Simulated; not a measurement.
# TbTl (Pm-3m): phonon inputs changed

Which inputs matter for the phonons of TbTl (Pm-3m), and which break the run?

Calculated with an electronic-structure code; DFT PBEsol, scalar-relativistic, plane waves, PAW.

In doubt: a part-filled 4f shell, where there is one, can sit in one of many states, so energies may not be the lowest and differences between runs may mislead; derivatives with an open 4f shell can jump between states, which bears on forces and vibrations.

## Step 1: The structure

Symmetry: Pm-3m, No. 221, cubic system. Conventional cell: a = 3.761 Å, b = 3.761 Å, c = 3.761 Å, α = 90.00°, β = 90.00°, γ = 90.00°. Tb has 8 Tl at 3.26 Å nearest. Nearest to Tl lie 8 Tb at 3.26 Å. Farther neighbours are not listed.

## Step 2: Linear response at the zone centre

The cell comes from relaxations at this level that are not shown. The zone centre comes first: it holds the modes that light can see, as far as symmetry allows. No field response is asked, since the mesh shows no gap.

The input, input.yaml:

```yaml
crystal:
  lattice:
    - [3.7605563984, 0.0, 0.0]
    - [0.0, 3.7605563984, 0.0]
    - [0.0, 0.0, 3.7605563984]
  atoms:
    - { symbol: Tb, position: [0.0, 0.0, 0.0], spin: 6.49 }
    - { symbol: Tl, position: [0.5, 0.5, 0.5] }
kpoints:
  mp_grid: { grid: [12, 12, 12] }
hamiltonian:
  xc: pbesol
scf:
  occupations: { method: gaussian, width: 0.15 }
output:
  eigenvalues: true
  populations: true
magnetization:
  spin_polarized: true
phonons:
  method: dfpt
```

Command:

```sh
$ dft run input.yaml --threads 8 --pin off --max-ram 14336MiB --backend cpu --events-out ev --progress --plain --runs-dir out
```

Numbers of over 12 decimals in the logs are rounded to 6 here.

What it wrote:

```text
Warning: where an SCF of this run starts from atoms to list the orders of its open shells, Tb (site 0, from 0) starts with 5.55 μB on its 4f shell and 0.55 μB on its 5d shell, in the place of the 6.49 μB that the deck gives it: its open shells can hold no more by Hund's first rule. To start from spheres of the given moment, type scf.initial_density.shell_occupations: []
Tb: projections on atomic orbitals take those of the free atom [Kr 4d10] 4f9 5s2 5p6 5d0 6s2, of charge +0.00 (hamiltonian.pseudopotentials.projection_atoms); the dataset's partial waves leave at most 4.5e-4 of an orbital's norm unspanned inside its sphere
Engine: dft, aarch64-unknown-linux-gnu
Pseudopotentials: kind: paw
Pseudopotential: Tb, paw, valence charge 19, recommended cutoff 420 eV (normal), Tb.paw
Pseudopotential: Tl, paw, valence charge 13, recommended cutoff 420 eV (normal), Tl.paw
Functional definition: PBEsol
  exchange = pbesol_x
  correlation = pbesol_c
Crystal: 2 atoms, lattice volume = 53.181 Å³
Basis set: ecut = 420 eV, 1021 PW (Γ), exchange–correlation on 54×54×54 points (8 copies of the dense FFT grid, shifted against one another)
Bands: 24, of which v1, the nominal top of the filled ones, is band 16 counted from 1 (15 counted from 0)
Symmetry: 48 space group operations
Space group: Pm-3m (ITA 221), of the structure as read, at distance tolerance 3.8e-5 Å
Magnetic group: BNS 221.92 (UNI 1594), of the structure as read, at distance tolerance 3.8e-5 Å
k-points: 84 of 1728
Non-local potential: Tb, projectors of the file, l = 0: 3, l = 1: 2, l = 2: 2, l = 3: 3
Non-local potential: Tl, projectors of the file, l = 0: 2, l = 1: 2, l = 2: 2, l = 3: 1
PAW form: soft (Blöchl's): semilocal exchange-correlation on the pseudo side does not see the compensation charge
PAW frozen core: Tb, regenerated for the run's functional, and the local potential with it (the file was generated under x = pbe(κ = 0.804, μ = 0.219515), c = pbe(β = 0.066725))
PAW frozen core: Tl, regenerated for the run's functional, and the local potential with it (the file was generated under x = pbe(κ = 0.804, μ = 0.219515), c = pbe(β = 0.066725))
PAW one-centre angular grid: Tb, 590 points (default); XC on 64 Gauss nodes
PAW one-centre angular grid: Tl, 590 points (default); XC on 64 Gauss nodes
Initial density: superposition of atomic densities (chi_scale 0.1, normalization cell)
Starting moments: Σ|m| = 6.49 μB on 1 of 2 sites
Initial wavefunctions: pseudopotential atomic-orbital guess
Functional: x = pbesol(κ = 0.804, μ = 0.123457), c = pbesol(β = 0.046)
SCF 1 converged in 12 iterations: F = -21133.710958 eV  dr2 = 3.62e-8
  greatest PAW one-centre occupation: 0.995 electrons in one spin orbital (limit 2), on the Tb atom at site 0 (counted from 0), in its partial waves of l = 0
Symmetry: 12 space group operations
k-points: 189 of 1728
Initial density: read from a saved state, or passed on in memory by an earlier SCF of this step, an earlier step, the calling program or the single point that the run made first
Starting moments: Σ|m| = 6.49 μB on 1 of 2 sites; this step starts from the density that it was given
Initial wavefunctions: those read from a saved state, or passed on in memory by an earlier step or the calling program
SCF 2 converged in 6 iterations: F = -21133.711598 eV  dr2 = 2.92e-8
Symmetry: 16 space group operations
k-points: 196 of 1728
SCF 3 converged in 6 iterations: F = -21133.711678 eV  dr2 = 2.88e-8
a single point of the input's cell can leave the moments in the input for a lower state (scf.lower_state_search): this run first made a single point of its cell. This run's own SCFs start from the density of the state that the single point found, with the moments in the input. The single point stayed on the moments in the input.
k-points: 196 of 1728 (irreducible under 8 space group operations, time reversal used)
Stability of the state it starts from, as read at its close in the collinear treatment: not read negative (Ritz values of 1 − χ₀K, real part plus size of imaginary part, from 0.40 to 0.45, by its mixing steps under the symmetry group of the SCF that read it); its run was given moments
iter 1 solved again at ethr=8.73e-10 eV; its pass at ethr=3.10e-3 eV (dr2=2.79e-7 eV) is discarded
SCF iter   1: F=—  HF=-21133.710958 eV  |F-HF|=—  |Δ(HF+E_count)|=         —  Δρ=7.75e-7 (↑7.19e-7 ↓7.75e-7)  dr2=8.04e-10  dr2_m=6.26e-11  M=6.028 μB ∫|m|=6.081 μB  β_m=0.65  ethr=8.73e-10  ⟨swp⟩=4.4  Hψ=83137  notcnv=0
preconditioner: auto → Kerker (q_TF=auto, 2.507 Å⁻¹)  [metal: Δε(μ)=0.003 eV  Ē_g=12.012 eV  σ=0.150 eV  W_gap=0.01  n_scr=18 (ndim 8)  ℏωp=27.9 eV  f_vac=0.000  D(μ)=8.97/eV (n_scr^D=146)]
spin=Collinear: Kerker preconditioning applied to the charge; magnetization (m = ρ↑ − ρ↓) channel mixes plain (no charge-response kernel on spin).
SCF iter   2: F=—  HF=-21133.710958 eV  |F-HF|=—  |Δ(HF+E_count)|=   4.74e-8  Δρ=4.62e-7 (↑4.62e-7 ↓2.60e-7)  dr2=1.70e-10  dr2_m=2.31e-11  M=6.028 μB ∫|m|=6.081 μB  β_m=0.42  ethr=2.51e-12  ⟨swp⟩=2.3  Hψ=16657  notcnv=0
SCF iter   3: F=—  HF=-21133.710958 eV  |F-HF|=—  |Δ(HF+E_count)|=  1.02e-10  Δρ=3.29e-7 (↑3.29e-7 ↓3.15e-7)  dr2=1.33e-10  dr2_m=1.83e-11  M=6.028 μB ∫|m|=6.081 μB  β_m=0.65  ethr=1.00e-12  ⟨swp⟩=2.1  Hψ=12220  notcnv=0
SCF iter   4: F=—  HF=-21133.710958 eV  |F-HF|=—  |Δ(HF+E_count)|=  8.00e-11  Δρ=1.11e-7 (↑9.50e-8 ↓1.11e-7)  dr2=1.24e-11  dr2_m=2.49e-12  M=6.028 μB ∫|m|=6.081 μB  β_m=0.78  ethr=1.00e-12  ⟨swp⟩=2.3  Hψ=15679  notcnv=0
SCF iter   5: F=—  HF=-21133.710958 eV  |F-HF|=—  |Δ(HF+E_count)|=  1.09e-11  Δρ=3.62e-8 (↑1.88e-8 ↓3.62e-8)  dr2=4.09e-13  dr2_m=2.85e-13  M=6.028 μB ∫|m|=6.081 μB  β_m=0.89  ethr=1.00e-12  ⟨swp⟩=1.0  Hψ=9408  notcnv=0
SCF iter   6: F=—  HF=-21133.710958 eV  |F-HF|=—  |Δ(HF+E_count)|=  1.09e-11  Δρ=1.84e-8 (↑5.19e-9 ↓1.84e-8)  dr2=2.56e-13  dr2_m=4.11e-14  M=6.028 μB ∫|m|=6.081 μB  β_m=0.94  ethr=1.00e-12  ⟨swp⟩=1.0  Hψ=9408  notcnv=0
SCF iter   7: F=-21133.710958 eV  HF=-21133.710958 eV  |F-HF|=0.00e0  |Δ(HF+E_count)|=  7.28e-12  Δρ=1.79e-8 (↑1.92e-9 ↓1.79e-8)  dr2=1.57e-13  dr2_m=3.43e-14  M=6.028 μB ∫|m|=6.081 μB  ethr=1.00e-12  ⟨swp⟩=4.2  Hψ=37643  notcnv=0
SCF 4 converged in 7 iterations: F = -21133.710958 eV  dr2 = 1.57e-13
DFPT response loops at Γ: preconditioner auto → Kerker (q_TF=auto, 2.507 Å⁻¹) (partly filled bands, converged f_vac=0.000); β = 1.00, the filter's whole step (`scf.mixing.beta` (0.30) is not read by the response loops under this deck's `scf.mixing.preconditioner`; to damp them name `kerker` or `kerker_dos`, under which they read `scf.mixing.beta`, and type it under 1.00, their step now; both keys bind the ground state too); Broyden in place of MSR1
SCF converged after 7 iterations
Magnetization: 6.0282 μB (19.0141 up, 12.9859 down)
Absolute magnetization: 6.0814 μB (∫|ρ↑−ρ↓|, with the PAW one-centre terms)
Spin contamination: 0.0605 ħ² per cell (⟨S²⟩ above its minimum at these occupations)
Per-site moments (μB) at R_I (Å): [(5.897784, 1.343404), (-0.019205, 1.343404)]
Free energy (F): -21133.710958 eV
Harris-Foulkes:  -21133.710958 eV  (|F-HF|=0.00e0)
Internal energy: -21133.610032 eV  (E = F + TS)
E sigma→0 (E₀):  -21133.660495 eV
Entropy (-TS):   -0.100926 eV (-50.463 meV/atom)
Fermi energy:    13.371216 eV
--- Per-component energies (eV) ---
  E_band       = 44.009795
  E_kinetic    = 687.786742
  E_local      = -3529.730860  (includes V_loc(G=0)·N_el)
  E_nonlocal   = 990.258381
  E_hartree    = 1403.205128
  E_xc         = -416.382295
  E_vxc        = -346.716821  (∫ρ·V_xc dr)
  E_paw        = -16631.998998  (= ΣΔE_a)
  E_vpaw       = -563.997904  (= ΣTr[D̂ρ^β])
  E_aug_tail   = 0.000029  (compensation charges beyond the density's cutoff)
  E_ewald      = -3637.524560
  E_core_change = 0.776401  (= ΣΔE_core)
  E_smearing   = -0.100926  (= −TS)
  E_closure    = 0.000000  (closes the sum)
  Σ components = -21133.710958   (vs F -21133.710958, Δ=0.00e0)
--- Band table (eV; the first three rows and the last of 392) ---
  k-point 0 ↑: bands = [... 12 lower, 9.1730, 9.2286, 9.2286, 9.2286, 9.8977, 13.1040, 13.1040, 16.7650, ... 4 higher]
  k-point 1 ↑: bands = [... 12 lower, 9.1748, 9.2238, 9.2312, 9.2312, 9.8982, 13.0328, 13.1124, 16.1782, ... 4 higher]
  k-point 2 ↑: bands = [... 12 lower, 9.1796, 9.2114, 9.2387, 9.2387, 9.8995, 12.6080, 13.1355, 15.4721, ... 4 higher]
  k-point 195 ↓: bands = [... 12 lower, 11.0538, 13.4854, 13.4854, 13.4854, 13.5326, 13.9001, 13.9001, 13.9001, ... 4 higher]
--- Phonons (Γ-DFPT): 2 representative perturbations + reference, on 196 of 1728 k-points (Σ response iterations 6) ---
  k mesh reduced under 8 symmetry operations, with k and −k counted as one. Each operation leaves every solved perturbation unchanged. A smaller set is not used because it would not reduce the number of displacements times k-points to solve
  ASR residual: 1.580e-5 → 0.000e0 eV/Å²; symmetrization residual: 1.730e-5 eV/Å²
  ASR residual per site (eV/Å²): 1.58e-5 1.12e-5
  Γ frequencies (cm⁻¹): 0.00 0.00 0.00 88.30 88.30 88.30
  non-analytic LO–TO correction: not included (Born effective charges unavailable; polar crystals: no LO–TO splitting at Γ)
--- Löwdin populations: 2 sites ---
  site symbol       q [e]    m [muB]
     0     Tb     18.8838     6.0174
     1     Tl     13.0675    -0.0140
  spilling = 0.001523 (of n_electrons = 32.000000)
```

The job ended after 49 s (8 threads of Arm Neoverse V2, shared host; peak memory 1.7 GiB; 6 min of CPU time).

Numbers from this step:

```
magnetization                                           : 6.028 μB
absolute magnetization                                  : 6.081 μB
site moments                                            : 5.898, -0.01921 μB
volume per atom                                         : 26.59 Å³
gap on the k-mesh                                       : 0 eV
sum-rule residual before enforcement                    : 1.58e-5 eV/Å²
point group                                             : m-3m
highest optical mode at the zone centre (no LO-TO term) : 88.3 cm⁻¹
lowest optical zone-centre mode                         : 88.3 cm⁻¹
```

Patterns of degenerate modes are one choice out of their space. The modes at Γ (shares of kinetic energy by element, %):

| mode | frequency (cm⁻¹) | symmetry | Tb % | Tl % |
| --- | --- | --- | --- | --- |
| 1 | 0.0 | acoustic | 44 | 56 |
| 2 | 0.0 | acoustic | 44 | 56 |
| 3 | 0.0 | acoustic | 44 | 56 |
| 4 | 88.3 | T1u | 56 | 44 |
| 5 | 88.3 | T1u | 56 | 44 |
| 6 | 88.3 | T1u | 56 | 44 |

Displacements in mode 4 (88.3 cm⁻¹), the largest set to 1:
```
Tb1  0.00  1.00  0.00
Tl2  0.00 -0.78  0.00
```

Before it was imposed, the acoustic sum rule was missed by 1.6e-5 eV/Å². Small misses are needed for a sound result but don't prove that mesh and cutoff are converged. The lowest optical mode is real, 88.3 cm⁻¹.

## Step 3: Phonons on a q mesh

Stability and thermal properties need the whole zone. Linear response on a 4×4×4 q mesh gives force constants as far as a supercell of that size would.

Edit input.yaml of step 2 so:

```diff
@@ -21 +21,8 @@
   method: dfpt
+  qmesh: [4, 4, 4]
+  temperatures: { t_max: 1000, t_step: 50 }
+  qpath:
+    path:
+      - [[0.0, 0.0, 0.0], [0.0, 0.5, 0.0], [0.5, 0.5, 0.0], [0.0, 0.0, 0.0], [0.5, 0.5, 0.5], [0.0, 0.5, 0.0]]
+      - [[0.5, 0.5, 0.5], [0.5, 0.5, 0.0]]
+    npoints: 10
```

What it wrote:

```text
[...]
Crystal: 2 atoms, lattice volume = 53.181 Å³
Basis set: ecut = 420 eV, 1021 PW (Γ), exchange–correlation on 54×54×54 points (8 copies of the dense FFT grid, shifted against one another)
Bands: 24, of which v1, the nominal top of the filled ones, is band 16 counted from 1 (15 counted from 0)
Symmetry: 48 space group operations
[...]
k-points: 84 of 1728
[...]
Starting moments: Σ|m| = 6.49 μB on 1 of 2 sites
[...]
SCF 1 converged in 12 iterations: F = -21133.710958 eV  dr2 = 3.62e-8
[...]
Symmetry: 12 space group operations
k-points: 189 of 1728
[...]
SCF 2 converged in 6 iterations: F = -21133.711598 eV  dr2 = 2.92e-8
Symmetry: 16 space group operations
k-points: 196 of 1728
SCF 3 converged in 6 iterations: F = -21133.711678 eV  dr2 = 2.88e-8
[...]
SCF iter   8: F=-21133.710958 eV  HF=-21133.710958 eV  |F-HF|=1.09e-11  |Δ(HF+E_count)|=  7.28e-12  Δρ=1.25e-7 (↑1.06e-8 ↓1.25e-7)  dr2=7.02e-12  dr2_m=1.96e-12  M=6.028 μB ∫|m|=6.081 μB  ethr=1.00e-12  ⟨swp⟩=3.5  Hψ=14353  notcnv=0
SCF 4 converged in 8 iterations: F = -21133.710958 eV  dr2 = 7.02e-12
[...]
SCF iter   1: F=—  HF=-21133.710958 eV  |F-HF|=—  |Δ(HF+E_count)|=         —  Δρ=6.74e-8 (↑4.00e-8 ↓6.74e-8)  dr2=3.36e-12  dr2_m=3.81e-13  M=6.028 μB ∫|m|=6.081 μB  β_m=0.30  ethr=2.96e-9  ⟨swp⟩=4.2  Hψ=33006  notcnv=0
eigensolver tolerance schedule: the retry pair's looser diagonalisation over-reported the residual by 282339.30 of it (diagonalisation noise at 0.37 of the residual, at the tolerance the schedule requests for it); recorded, not acted on — ethr = c·dr2/N_el stays at c = 1.0e-1
[...]
SCF iter   2: F=—  HF=-21133.710958 eV  |F-HF|=—  |Δ(HF+E_count)|=   5.45e-8  Δρ=2.25e-7 (↑3.38e-8 ↓2.25e-7)  dr2=2.69e-11  dr2_m=4.87e-12  M=6.028 μB ∫|m|=6.081 μB  β_m=0.30  ethr=1.00e-12  ⟨swp⟩=7.3  Hψ=17697  notcnv=0
SCF iter   3: F=-21133.710958 eV  HF=-21133.710958 eV  |F-HF|=7.28e-12  |Δ(HF+E_count)|=  5.46e-11  Δρ=1.68e-8 (↑1.36e-8 ↓1.68e-8)  dr2=3.05e-14  dr2_m=1.03e-13  M=6.028 μB ∫|m|=6.081 μB  ethr=1.00e-12  ⟨swp⟩=1.5  Hψ=9136  notcnv=0
SCF 5 converged in 3 iterations: F = -21133.710958 eV  dr2 = 3.05e-14
phonons: the bands overlap, so this run is a metal and interpolates without the dipole-dipole term. If the crystal is really an insulator or semiconductor, its LO-TO splitting is missing
NSCF: frozen V_eff on 84 k-points
[...]
DFPT response loops at q = (0, 0, 0) (fractional): preconditioner auto → Kerker (q_TF=auto, 2.507 Å⁻¹) (partly filled bands, converged f_vac=0.000); β = 1.00, the filter's whole step (`scf.mixing.beta` (0.30) is not read by the response loops under this deck's `scf.mixing.preconditioner`; to damp them name `kerker` or `kerker_dos`, under which they read `scf.mixing.beta`, and type it under 1.00, their step now; both keys bind the ground state too); Broyden in place of MSR1
[...]
SCF converged after 8 iterations
Magnetization: 6.0282 μB (19.0141 up, 12.9859 down)
Absolute magnetization: 6.0814 μB (∫|ρ↑−ρ↓|, with the PAW one-centre terms)
[...]
Per-site moments (μB) at R_I (Å): [(5.897785, 1.343404), (-0.019205, 1.343404)]
Free energy (F): -21133.710958 eV
[...]
Internal energy: -21133.610032 eV  (E = F + TS)
E sigma→0 (E₀):  -21133.660495 eV
Entropy (-TS):   -0.100926 eV (-50.463 meV/atom)
Fermi energy:    13.371217 eV
[...]
--- Band table (eV; the first three rows and the last of 168) ---
  k-point 0 ↑: bands = [... 12 lower, 9.1730, 9.2286, 9.2286, 9.2286, 9.8977, 13.1040, 13.1040, 16.7650, ... 4 higher]
  k-point 1 ↑: bands = [... 12 lower, 9.1748, 9.2238, 9.2312, 9.2312, 9.8982, 13.0328, 13.1124, 16.1782, ... 4 higher]
  k-point 2 ↑: bands = [... 12 lower, 9.1796, 9.2114, 9.2387, 9.2387, 9.8995, 12.6080, 13.1355, 15.4721, ... 4 higher]
  k-point 83 ↓: bands = [... 12 lower, 11.0538, 13.4854, 13.4854, 13.4854, 13.5326, 13.9001, 13.9001, 13.9001, ... 4 higher]
--- Phonons (Γ-DFPT): 2 representative perturbations + reference (Σ response iterations 5) ---
  ASR residual: 1.021e-4 → 0.000e0 eV/Å²; symmetrization residual: 1.446e-5 eV/Å²
  ASR residual per site (eV/Å²): 1.02e-4 6.33e-5
  Γ frequencies (cm⁻¹): 0.00 0.00 0.00 88.30 88.30 88.30
--- Phonons (arbitrary-q DFPT): 10 irreducible q on the 4×4×4 mesh ---
  q = [0.0000, 0.0000, 0.0000] (star 1, of the zone-centre solve; hermiticity 1.13e-5, symmetrization 5.45e-12): -0.00 -0.00 0.00 88.30 88.30 88.30
  q = [0.0000, 0.0000, 0.2500] (star 6, 4 solved perturbations in 1848 linear systems a pass and spin channel, the states on 588 of 1728 k-point pairs; hermiticity 6.36e-6, symmetrization 1.16e-12): 38.76 38.76 48.76 83.05 83.05 98.69
[...]
q = [0.0000, 0.2500, -0.5000] (star 12, 6 solved perturbations on 588 of 1728 k-point pairs; hermiticity 8.78e-6, symmetrization 3.28e-11): 47.63 50.02 61.66 63.78 104.62 113.72
[...]
sum rule: each row above includes the acoustic sum rule's correction from the zone centre's row sums; it moved no ω² by more than (0.42 cm⁻¹)²
  mesh force constants: q→R imaginary residual 4.32e-18; ASR residual 1.021e-4 → 0.000e0 eV/Å²; symmetrization residual 3.109e-15 eV/Å²
  interpolated dispersion: 62 rows × 6 modes
  density of states and harmonic sums: on the 16×16×16 q-mesh, interpolated from the force constants of a 4×4×4 supercell (no non-analytic term)
  largest difference from the sums on the solved wave vectors: F 1.52e-2 eV, S 1.54e-5 and C_V 2.31e-6 eV/K
  zero-point energy: 0.026062 eV/cell   skipped modes (ω ≤ 0): 37, of them read as no rigid motion or as one in doubt: 34 (2.383e-1 modes/cell left out, lowest -72.48 cm⁻¹)   left out of the sums: 3.98e-2 of the cell's modes: C_V's classical limit lies that fraction below 3 k_B per atom; for a crystal, a wire or a layer, F and S can be off by more, and a phonons.interpolated_qmesh denser along its periods is the remedy for the sampling
--- Löwdin populations: 2 sites ---
  site symbol       q [e]    m [muB]
     0     Tb     18.8838     6.0174
     1     Tl     13.0675    -0.0140
  spilling = 0.001523 (of n_electrons = 32.000000)
```

Wall time 20 min (8 threads); peak memory 6.1 GiB.

This step gave:

* sum-rule residual before enforcement: 1.02e-4 eV/Å²
* lowest frequency on the path: -72.48 cm⁻¹
* highest frequency on the path or at a solved wavevector: 125.5 cm⁻¹
* lowest mode on the q mesh (acoustic modes at Γ apart): -72.48 cm⁻¹

Frequencies (cm⁻¹) solved at each irreducible wavevector; negative means imaginary. Frequencies by wavevector, by row:

| q in reciprocal lattice units | star | mode 1 | mode 2 | mode 3 | mode 4 | mode 5 | mode 6 |
| --- | --- | --- | --- | --- | --- | --- | --- |
| 0 0 0 | 1 | 0 | 0 | 0 | 88.3 | 88.3 | 88.3 |
| 0 0 0.25 | 6 | 38.8 | 38.8 | 48.8 | 83 | 83 | 98.7 |
| 0 0 -0.5 | 3 | 55 | 60.6 | 60.6 | 73 | 73 | 100.9 |
| 0 0.25 0.25 | 12 | -72.5 | 47.7 | 59.5 | 68.1 | 76.8 | 87.7 |
| 0 0.25 -0.5 | 12 | 47.6 | 50 | 61.7 | 63.8 | 104.6 | 113.7 |
| 0 -0.5 -0.5 | 3 | 35.4 | 35.4 | 55.8 | 63.8 | 124.4 | 124.4 |
| 0.25 0.25 0.25 | 8 | 45.9 | 45.9 | 54.8 | 95.5 | 105.1 | 105.1 |
| 0.25 0.25 -0.5 | 12 | 38.2 | 50.2 | 65.8 | 91.4 | 103.6 | 114.6 |
| 0.25 -0.5 -0.5 | 6 | 55 | 55 | 70.8 | 97.9 | 115.2 | 115.2 |
| -0.5 -0.5 -0.5 | 1 | 81.5 | 81.5 | 81.5 | 96.6 | 96.6 | 96.6 |

Symmetry leaves 10 wavevectors to solve. The lowest mode among them, the acoustic zeros apart, lies at q = (0, 0.25, 0.25) and is imaginary, 72.5i cm⁻¹, so the energy falls along it.

(Part 1 of 2 ends here.)

[Logs are printed without paths, hosts, clocks, repeated set-up lines and the standing remarks that a program may print on its own settings, such as how far it seeks lower states.]

[Hosts, paths, dates, database ids (printed as entryN), source tags and the programs' standing remarks are cut or masked in the printed files.]
